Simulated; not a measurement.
# CuS2 (model structure): what the settings do to the optical spectrum

How far do the settings move the optical read-outs of CuS2 (model structure)? The cell was made here by substitution or stacking, whether or not such a phase is known.

Calculated with an electronic-structure code; DFT, PBE, plane-wave PAW, default files, scalar-relativistic, independent-particle optical response without local fields.

## Step 1: The starting structure

The cell holds 6 atoms: 2 Cu and 4 S. Its edges and angles: a = 3.576 Å, b = 5.498 Å, c = 34.276 Å, α = 90.0°, β = 90.0°, γ = 90.0°. All O replaced by S in a single layer of CuO2. Vacuum lies along c. The height across the vacuum is the one that the program set for its solve, not the one typed.

## Step 2: Relaxation

Spectra hang on bond lengths, so the cell is first brought to its minimum.

This step: DFT, PBE, plane-wave PAW, default files, scalar-relativistic, relaxation.

input.yaml

```yaml
crystal:
  lattice:
    - [3.57648434, 0.0, 0.0]
    - [0.0, 5.49837993, 0.0]
    - [0.0, 0.0, 20.13762492]
  atoms:
    - { symbol: Cu, position: [0.0, 0.0, 0.55420963] }
    - { symbol: Cu, position: [0.5, 0.5, 0.44579037] }
    - { symbol: S, position: [0.0, 0.5, 0.52553022] }
    - { symbol: S, position: [0.0, 0.5, 0.36994849] }
    - { symbol: S, position: [0.5, 0.0, 0.47446978] }
    - { symbol: S, position: [0.5, 0.0, 0.63005151] }
  periodic: [true, true, false]
kpoints:
  mp_grid: { grid: [8, 5, 1] }
scf:
  occupations: { method: fermi_dirac, width: 0.05 }
hamiltonian:
  xc: pbe
  pseudopotentials: { kind: paw }
output:
  forces: true
  stress: true
relax:
  f_tol: 0.02
  max_steps: 50
  cell: {}
```

Launch:

```bash
$ dft run input.yaml --threads 4 --pin off --max-ram 8192MiB --backend cpu --events-out ev --progress --plain --runs-dir out
```

Numbers of over 12 decimals in the logs are rounded to 6 here.

The program printed:

```text
[...]
cell:  # Å, volume = 597.7395 Å³
    - [3.400679, 0.0, 0.0]
    - [0.0, 5.128139, 0.0]
    - [0.0, 0.0, 34.275714]
  atoms:
    - { symbol: Cu, position: [0, 0.0, 0.321236] }
    - { symbol: Cu, position: [0.5, 0.500000, 0.266283] }
    - { symbol: S, position: [0, 0.500000, 0.309268] }
    - { symbol: S, position: [0, 0.500000, 0.224355] }
    - { symbol: S, position: [0.5, 0.0, 0.278250] }
    - { symbol: S, position: [0.5, 0.0, 0.363164] }
[key lines of the parts left out:]
SCF converged after 9 iterations
Free energy (F): -16856.793887 eV
Fermi energy:    -6.215755 eV
P = ½ c Tr σ = 0.0120 N/m
```

The job ended after 70 s (4 threads of Intel Xeon Platinum 8259CL at 2.50GHz (Skylake/Cascade Lake), shared host; peak memory 1.2 GiB).

With the open boundary the program solves in a cell lengthened to 34.3 Å along the normal; volumes below are of that cell.

Relaxation path:

```csv
step,energy less that of the first step (eV),largest force component (eV/Å),volume (Å³)
1,0.0000,1.3503,674.03
2,-0.6616,0.6059,645.43
3,-0.7943,0.3654,607.65
4,-0.8391,0.1386,597.38
5,-0.8418,0.0358,595.48
6,-0.8428,0.0254,597.92
7,-0.8429,0.0056,598.25
8,-0.8429,0.0018,597.74
9*,-0.8404,0.0018,597.74
```

Relaxation steps marked * repeat the geometry before them on a plane-wave basis chosen anew for their cell, so energy and pressure can jump there.

Forces are held to the 8 operations that the run works with; a distortion that breaks them can't arise in this run.

```csv
cell as run,before,after,change
a (Å),3.576,3.401,-4.9 %
b (Å),5.498,5.128,-6.7 %
```

The atoms that moved most (Å, along periodic axes as changes of fractional coordinates times the final cell, across vacuum about the mean position):

```csv
atom,dx,dy,dz,length
S6,0.000,0.000,-0.240,0.240
S4,0.000,0.000,0.240,0.240
Cu1,0.000,0.000,-0.150,0.150
Cu2,0.000,0.000,0.150,0.150
S3,0.000,0.000,0.017,0.017
S5,0.000,0.000,-0.017,0.017
```

Final coordinates:

```xyz
6
Lattice="3.4007 0.0000 0.0000 0.0000 5.1281 0.0000 0.0000 0.0000 34.2757" Properties=species:S:1:pos:R:3
Cu    0.0000    0.0000   11.0106
Cu    1.7003    2.5641    9.1270
S     0.0000    2.5641   10.6004
S     0.0000    2.5641    7.6899
S     1.7003    0.0000    9.5372
S     1.7003    0.0000   12.4477
```

The relaxation ends with a largest force component of 0.0018 eV/Å.

## Step 3: Spectrum

With the density converged, the vertical transitions are summed over the zone.

This step: DFT, PBE, plane-wave PAW, default files, scalar-relativistic, independent-particle optical response without local fields.

input.yaml

```yaml
crystal:
  lattice:
    - [3.4006791775, 0.0, 0.0]
    - [0.0, 5.1281390153, 0.0]
    - [0.0, 0.0, 19.76]
  atoms:
    - { symbol: Cu, position: [0.0, 0.0, 0.5476612793] }
    - { symbol: Cu, position: [0.5, 0.5, 0.4523387207] }
    - { symbol: S, position: [0.0, 0.5, 0.5269020109] }
    - { symbol: S, position: [0.0, 0.5, 0.3796115027] }
    - { symbol: S, position: [0.5, 0.0, 0.4730979891] }
    - { symbol: S, position: [0.5, 0.0, 0.6203884973] }
kpoints:
  mp_grid: { grid: [10, 7, 1] }
scf:
  occupations: { method: fermi_dirac, width: 0.1 }
hamiltonian:
  xc: pbe
  pseudopotentials: { kind: paw }
output:
  optics:
    e_range: [0, 10]
    de: 0.05
    sigma: 0.1
    drude_damping: 0.05
    nscf_kmesh: { grid: [14, 10, 1] }
    bands: { spectra_wanted_up_to: 10 }
```

The program printed:

```text
[...]
Crystal: 6 atoms, lattice volume = 344.598 Å³
Basis set: ecut = 420 eV, 6761 PW (Γ)
Bands: 38, of which v1, the nominal top of the filled ones, is band 31 counted from 1 (30 counted from 0)
[...]
k-points: 24 of 70
[...]
SCF 1 converged in 11 iterations: F = -16856.862385 eV  dr2 = 6.67e-12
[...]
SCF converged after 11 iterations
Free energy (F): -16856.862385 eV
[...]
Fermi energy:    -1.928198 eV
[...]
(head of the table of spectra)
# intraband_term = drude
# n_periodic_directions = 2
# eps1_interband_at_0(xx yy zz xy xz yz) = 20.151817 20.744852 9.192756 -0.000000 0.000000 0.000000
# eps1_interband_at_0_completed(xx yy zz) = 20.184876 20.786319 9.228782
# k_sum = mesh_cells
# eps2_relative_error = 0.0008
# drude_weight_relative_error = 0.0058
# eps1_interband_at_0_relative_error = 0.0062
# f_sum_interband_n_eff(xx yy zz) = 26.395613 23.274556 26.236781
# f_sum_interband_n_eff_momentum_only(xx yy zz) = 29.277246 27.121081 29.277376
# fermi_ev = -1.928320
# fermi_mp_grid = 14 10 1
# fermi_mp_shift = 0 0 0
# occupation_method = fermi_dirac
# smearing_width_ev = 1e-1
# drude_damping_ev = 5e-2
# drude_plasma_energy_squared_ev2(xx yy zz xy xz yz) = 1.643169 6.635214 0.000000 0.000000 0.000000 0.000000
# drude_plasma_energy_ev(xx yy zz) = 1.281861 2.575891 0.000000
# f_sum_intraband_n_eff(xx yy zz) = 0.410658 1.658260 0.000000
# f_sum_n_eff(xx yy zz) = 26.806270 24.932817 26.236781 of n_electrons = 62.000000
```

It took 1.7 min on 4 threads; peak memory 2.1 GiB; 6.3 min of CPU time.

This step gave:

* strongest absorbance peak: 1.513 eV
* peak absorbance: 24.56 %
* bands summed: 76
* spectra valid up to: 14.85 eV
* program's estimate of the k-sum error in Im epsilon: 0.08 %
* electrons in the f-sum: 26.81

The absorbance of the free sheet has structure finer than the step of the table below, so its rows give means over 0.25 eV, whole bins alone (the curve runs from 0.3 to 10 eV). Peaks (eV: height): E ∥ x 1.500: 24.5, 7.100: 17.1, 8.250: 22.1; E ∥ y 0.850: 15.6, 6.000: 7.65, 8.200: 10.2, 9.550: 13.9.

Table of absorbance of the free sheet by photon energy; means over each step:

```csv
photon energy (eV),E ∥ x (%),E ∥ y (%)
0.50,2.93,5.55
0.75,9.83,12.4
1.00,15.1,15.0
1.25,16.5,11.7
1.50,22.6,6.44
1.75,17.1,3.80
2.00,8.82,3.60
2.25,7.15,2.99
2.50,4.78,2.13
2.75,3.48,1.50
3.00,2.87,1.53
3.25,2.71,1.24
3.50,2.87,1.50
3.75,2.89,1.54
4.00,2.50,1.77
4.25,1.59,2.12
4.50,1.09,1.67
4.75,0.937,1.20
5.00,2.07,0.941
5.25,3.33,3.11
5.50,3.06,4.38
5.75,3.79,5.33
6.00,4.08,7.49
6.25,3.37,7.27
6.50,4.78,6.53
6.75,11.8,7.07
7.00,15.4,6.12
7.25,14.4,6.31
7.50,15.3,7.73
7.75,14.3,9.26
8.00,14.5,8.82
8.25,20.7,9.77
8.50,18.5,8.19
8.75,14.1,7.11
9.00,13.0,8.82
9.25,13.6,10.1
9.50,10.9,12.7
9.75,9.06,12.4
```

## Step 4: Line width, 0.03 eV

Only the lines' width or shape changes, not the transitions.

Edit input.yaml of step 3 so:

```diff
@@ -23,3 +23,3 @@
     de: 0.05
-    sigma: 0.1
+    sigma: 0.03
     drude_damping: 0.05
```

The program printed:

```text
[...]
Crystal: 6 atoms, lattice volume = 344.598 Å³
Basis set: ecut = 420 eV, 6761 PW (Γ)
Bands: 38, of which v1, the nominal top of the filled ones, is band 31 counted from 1 (30 counted from 0)
[...]
k-points: 24 of 70
[...]
SCF 1 converged in 11 iterations: F = -16856.862385 eV  dr2 = 6.67e-12
[...]
SCF converged after 11 iterations
Free energy (F): -16856.862385 eV
[...]
Fermi energy:    -1.928198 eV
[...]
(head of the table of spectra)
# intraband_term = drude
# n_periodic_directions = 2
[...]
# eps1_interband_at_0_completed(xx yy zz) = 20.488712 29.307486 9.577746
# k_sum = mesh_cells
# eps2_relative_error = 0.0029
# drude_weight_relative_error = 0.0058
# eps1_interband_at_0_relative_error = 0.0109
# f_sum_interband_n_eff(xx yy zz) = 26.326401 23.162397 26.139314
# f_sum_interband_n_eff_momentum_only(xx yy zz) = 29.164194 26.964890 29.143646
# fermi_ev = -1.928319
# fermi_mp_grid = 14 10 1
# fermi_mp_shift = 0 0 0
# occupation_method = fermi_dirac
# smearing_width_ev = 1e-1
# drude_damping_ev = 5e-2
[...]
# drude_plasma_energy_ev(xx yy zz) = 1.281877 2.575896 0.000000
# f_sum_intraband_n_eff(xx yy zz) = 0.410668 1.658268 0.000000
# f_sum_n_eff(xx yy zz) = 26.737068 24.820664 26.139314 of n_electrons = 62.000000
```

It took 2.2 min on 4 threads; peak memory 2 GiB.

Read-outs, printed or worked out from the files:

| Item | Value |
| --- | --- |
| strongest absorbance peak | 1.515 eV |
| peak absorbance | 27.45 % |
| bands summed | 75 |
| spectra valid up to | 15.06 eV |
| program's estimate of the k-sum error in Im epsilon | 0.29 % |
| electrons in the f-sum | 26.74 |

The absorbance of the free sheet, E ∥ x has structure finer than the step of the table below, so its rows give means over 0.5 eV, whole bins alone (the curve runs from 0.3 to 10 eV). Peaks (eV: height): base run 1.50: 24.5, 7.10: 17.1, 8.25: 22.1; line width, 0.03 eV 1.50: 27.3, 2.20: 9.40, 5.80: 6.21, 7.05: 18.5, 7.50: 17.4, 8.25: 24.5, 9.20: 16.1.

The runs together, line E ∥ x. Table of absorbance of the free sheet, E ∥ x by photon energy; means over each step:

```csv
photon energy (eV),base run (%),"line width, 0.03 eV (%)"
1.0,14.7,15.0
1.5,20.4,20.3
2.0,10.2,10.1
2.5,4.99,4.89
3.0,2.90,2.88
3.5,2.86,2.87
4.0,2.38,2.37
4.5,1.14,1.14
5.0,2.11,2.13
5.5,3.20,3.08
6.0,4.04,4.15
6.5,5.95,5.88
7.0,14.6,14.7
7.5,14.8,14.8
8.0,15.7,15.5
8.5,18.3,18.3
9.0,13.3,13.3
9.5,11.0,10.9
```

The strongest peak hardly moves (1.513 to 1.515 eV), at 1.3 times the base run's time.

## Step 5: Results

- strongest absorbance peak: 1.51 eV
- peak absorbance: 24.6 %

What this shows: In the base run the highest peak of the absorbance, the carriers’ rise at the lowest energies apart, is 24.6 % of normally incident light, at 1.51 eV (E ∥ x, up to 10 eV). The carriers' damping of 0.05 eV is typed, not computed; it shapes the response at the lowest energies. The run has no spin polarisation; magnetic order or correlation, untested here, could change the spectrum. In the base run the cell is 19.8 Å high, and the in-plane polarisability is (ε − 1) times that height over 4π; a run in another cell uses its own height. The Fermi-Dirac width of 0.1 eV acts as an electron temperature of 1200 K in the carriers' term.

[Logs are printed without paths, hosts, clocks, repeated set-up lines and the standing remarks that a program may print on its own settings, such as how far it seeks lower states.]

[Hosts, paths, dates, database ids (printed as entryN), source tags and the programs' standing remarks are cut or masked in the printed files.]
